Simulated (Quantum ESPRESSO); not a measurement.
# Fe3Ge: magnetism against volume

How does volume change the magnetic state of Fe3Ge?

Method: PBE; plane waves with GBRV 1.5 PBE potentials, no spin-orbit coupling, in Quantum ESPRESSO 7.5.

Report form: the programs' logs are mostly left out.

## 1. The starting structure

The structure is cubic, space group Pm-3m (No. 221). The conventional cell has a = 3.661 Å, b = 3.661 Å, c = 3.661 Å, α = 90.00°, β = 90.00°, γ = 90.00°. Nearest to Fe lie 4 Ge at 2.59 Å and 8 Fe at 2.59 Å. Nearest to Ge lie 12 Fe at 2.59 Å. Farther neighbours are not listed.

The cell comes from Materials Project 2023-11-01, a database of computed structures, and need not be the stable phase.

## 2. Volume 0.92, ferro +++

All lengths scale alike; the factor is that of the volume. Atoms keep their fractional places. Seeded atoms are those given a starting moment.

Contents of pw.in:

```
&CONTROL
  calculation = 'scf'
  prefix = 'pwscf'
  outdir = './tmp'
  pseudo_dir = './pseudo'
  disk_io = 'nowf'
  tprnfor = .true.
  tstress = .true.
/
&SYSTEM
  ibrav = 0
  nat = 4
  ntyp = 2
  ecutwfc = 40
  ecutrho = 280
  nbnd = 45
  occupations = 'smearing'
  smearing = 'fd'
  degauss = 0.00367493
  nspin = 2
  starting_magnetization(1) = 0.175
  starting_magnetization(2) = 0
/
&ELECTRONS
  conv_thr = 8d-09
  electron_maxstep = 150
  mixing_beta = 0.3
/
ATOMIC_SPECIES
Fe     55.8450 fe_pbe_v1.5.uspp.F.UPF
Ge     72.6300 ge_pbe_v1.4.uspp.F.UPF
CELL_PARAMETERS angstrom
   3.5601619041    0.0000000000    0.0000000000
   0.0000000000    3.5601619041    0.0000000000
   0.0000000000    0.0000000000    3.5601619041
ATOMIC_POSITIONS crystal
Fe      0.0000000000    0.5000000000    0.5000000000
Fe      0.5000000000    0.5000000000    0.0000000000
Fe      0.5000000000    0.0000000000    0.5000000000
Ge      0.0000000000    0.0000000000    0.0000000000
K_POINTS automatic
8 8 8 0 0 0
```

On the command line:

```sh
$ OMP_NUM_THREADS=1 mpirun -n 2 pw.x -nk 2 -in pw.in > pw.out
```

Run time: 31 s. Hardware: 2 MPI ranks of Intel Xeon Platinum 8488C (Sapphire Rapids), shared host; peak memory 0.28 GiB.

Spin moment in the atom's sphere by atom:

```
atom  spin moment in the atom's sphere (μB)
 Fe1                                   2.15
 Fe2                                   2.15
 Fe3                                   2.15
 Ge4                                  -0.11
```

Numbers from this step:

```
smearing term TS       : 0.02308 eV
pressure               : 13.89 GPa
magnetization          : 6.291 μB
absolute magnetization : 6.736 μB
final state            : ferromagnetic
```

## 3. Volume 0.92, ferri ++-

Contents of pw.in:

```
&CONTROL
  calculation = 'scf'
  prefix = 'pwscf'
  outdir = './tmp'
  pseudo_dir = './pseudo'
  disk_io = 'nowf'
  tprnfor = .true.
  tstress = .true.
/
&SYSTEM
  ibrav = 0
  nat = 4
  ntyp = 3
  ecutwfc = 40
  ecutrho = 280
  nbnd = 42
  occupations = 'smearing'
  smearing = 'fd'
  degauss = 0.00367493
  nspin = 2
  starting_magnetization(1) = 0.175
  starting_magnetization(2) = -0.175
  starting_magnetization(3) = 0
/
&ELECTRONS
  conv_thr = 8d-09
  electron_maxstep = 150
  mixing_beta = 0.3
/
ATOMIC_SPECIES
Fe1    55.8450 fe_pbe_v1.5.uspp.F.UPF
Fe2    55.8450 fe_pbe_v1.5.uspp.F.UPF
Ge     72.6300 ge_pbe_v1.4.uspp.F.UPF
CELL_PARAMETERS angstrom
   3.5601619041    0.0000000000    0.0000000000
   0.0000000000    3.5601619041    0.0000000000
   0.0000000000    0.0000000000    3.5601619041
ATOMIC_POSITIONS crystal
Fe1     0.0000000000    0.5000000000    0.5000000000
Fe1     0.5000000000    0.5000000000    0.0000000000
Fe2     0.5000000000    0.0000000000    0.5000000000
Ge      0.0000000000    0.0000000000    0.0000000000
K_POINTS automatic
8 8 8 0 0 0
```

Run time: 1.8 min. Hardware: 2 MPI ranks; peak memory 0.35 GiB.

Spin moment in the atom's sphere by atom:

```
atom  spin moment in the atom's sphere (μB)
 Fe1                                   1.82
 Fe2                                   1.82
 Fe3                                  -1.74
 Ge4                                  -0.02
```

Read from the output:

| Property | Result |
| --- | --- |
| smearing term TS | 0.05029 eV |
| pressure | 11.09 GPa |
| magnetization | 1.879 μB |
| absolute magnetization | 5.62 μB |
| final state | ferrimagnetic |

## 4. Volume 0.92, no spin polarisation

Contents of pw.in:

```
&CONTROL
  calculation = 'scf'
  prefix = 'pwscf'
  outdir = './tmp'
  pseudo_dir = './pseudo'
  disk_io = 'nowf'
  tprnfor = .true.
  tstress = .true.
/
&SYSTEM
  ibrav = 0
  nat = 4
  ntyp = 2
  ecutwfc = 40
  ecutrho = 280
  nbnd = 41
  occupations = 'smearing'
  smearing = 'fd'
  degauss = 0.00367493
/
&ELECTRONS
  conv_thr = 8d-09
  electron_maxstep = 150
  mixing_beta = 0.3
/
ATOMIC_SPECIES
Fe     55.8450 fe_pbe_v1.5.uspp.F.UPF
Ge     72.6300 ge_pbe_v1.4.uspp.F.UPF
CELL_PARAMETERS angstrom
   3.5601619041    0.0000000000    0.0000000000
   0.0000000000    3.5601619041    0.0000000000
   0.0000000000    0.0000000000    3.5601619041
ATOMIC_POSITIONS crystal
Fe      0.0000000000    0.5000000000    0.5000000000
Fe      0.5000000000    0.5000000000    0.0000000000
Fe      0.5000000000    0.0000000000    0.5000000000
Ge      0.0000000000    0.0000000000    0.0000000000
K_POINTS automatic
8 8 8 0 0 0
```

Run time: 17 s. Hardware: 2 MPI ranks; peak memory 0.24 GiB.

Numbers from this step:

- smearing term TS: 0.09149 eV
- pressure: -1.224 GPa
- final state: non-magnetic (no spin polarisation)

## 5. Volume 1.08, ferro +++

pw.in: that of step 4 with these lines changed.

```diff
@@ -15,3 +15,3 @@
   ecutrho = 280
-  nbnd = 41
+  nbnd = 45
   occupations = 'smearing'
@@ -19,2 +19,5 @@
   degauss = 0.00367493
+  nspin = 2
+  starting_magnetization(1) = 0.175
+  starting_magnetization(2) = 0
 /
@@ -29,5 +32,5 @@
 CELL_PARAMETERS angstrom
-   3.5601619041    0.0000000000    0.0000000000
-   0.0000000000    3.5601619041    0.0000000000
-   0.0000000000    0.0000000000    3.5601619041
+   3.7556207052    0.0000000000    0.0000000000
+   0.0000000000    3.7556207052    0.0000000000
+   0.0000000000    0.0000000000    3.7556207052
 ATOMIC_POSITIONS crystal
```

Elapsed: 39 s, on 2 MPI ranks; peak memory 0.31 GiB; 77 s of CPU time.

Numbers from this step:

```yaml
smearing_term_ts: 0.02489 eV
pressure: -11.27 GPa
magnetization: 7.259 μB
absolute_magnetization: 7.887 μB
final_state: ferromagnetic
largest_moment: 2.510 μB
```

## 6. All points

The runs not shown differ from these in the moved quantity alone.

Ferrimagnetic means that a moment over 0.15 μB on a transition or rare-earth metal, induced ones included, opposes the net moment. States, by row:

```csv
volume,ferro +++,ferri ++-,no spin polarisation
0.92,ferromagnetic,ferrimagnetic,non-magnetic
0.96,ferromagnetic,ferrimagnetic,non-magnetic
1,ferromagnetic,ferrimagnetic,non-magnetic
1.04,ferromagnetic,ferrimagnetic,non-magnetic
1.08,ferromagnetic,ferrimagnetic,non-magnetic
```

Largest site moment against volume:

```
volume (factor)  ferro +++ (μB)  ferri ++- (μB)
         0.9200            2.15            1.82
         0.9600            2.22            2.08
         1.0000            2.29            2.30
         1.0400            2.40            2.46
         1.0800            2.51            2.58
```

Energy less that of the parallel start against volume; values in meV a seeded atom:

```csv
volume (factor),ferri ++-,no spin polarisation
0.9200,205,371
0.9600,211,431
1.0000,210,490
1.0400,205,549
1.0800,200,609
```

The energy over the lowest by volume; values in meV an atom:

```csv
volume (factor),ferro +++,ferri ++-,no spin polarisation
0.9200,31.0,185,309
0.9600,2.88,161,326
1.0000,0,158,367
1.0400,15.6,169,427
1.0800,44.0,194,501
```

## 7. Summary of results

```
moment, parallel start       : 2.15 to 2.51 μB
states met from these starts : ferrimagnetic and ferromagnetic
```

What this shows: The moment of the parallel start goes from 2.15 μB at 0.92 to 2.51 μB at 1.08. The net moment of the cell goes from 6.29 to 7.26 μB. The radius of the spheres follows the nearest distance, so part of the change of the site moments is the spheres'. The largest moment of the start ferri ++- lies between 1.82 and 2.58 μB. The start ferri ++- lies over the parallel one at every finished point, by 200 to 211 meV a seeded atom.

[Logs and program files are shortened in this print: banners, set-up blocks, solver, clock and traceback lines can be left out without a mark of their own.]

[Logs are printed without paths, hosts, clocks, repeated set-up lines and the standing remarks that a program may print on its own settings, such as how far it seeks lower states.]

[Hosts, paths, dates, database ids (printed as entryN), source tags and the programs' standing remarks are cut or masked in the printed files.]

[Where a cell is said to come from a database of computed structures, the database is the Materials Project.]
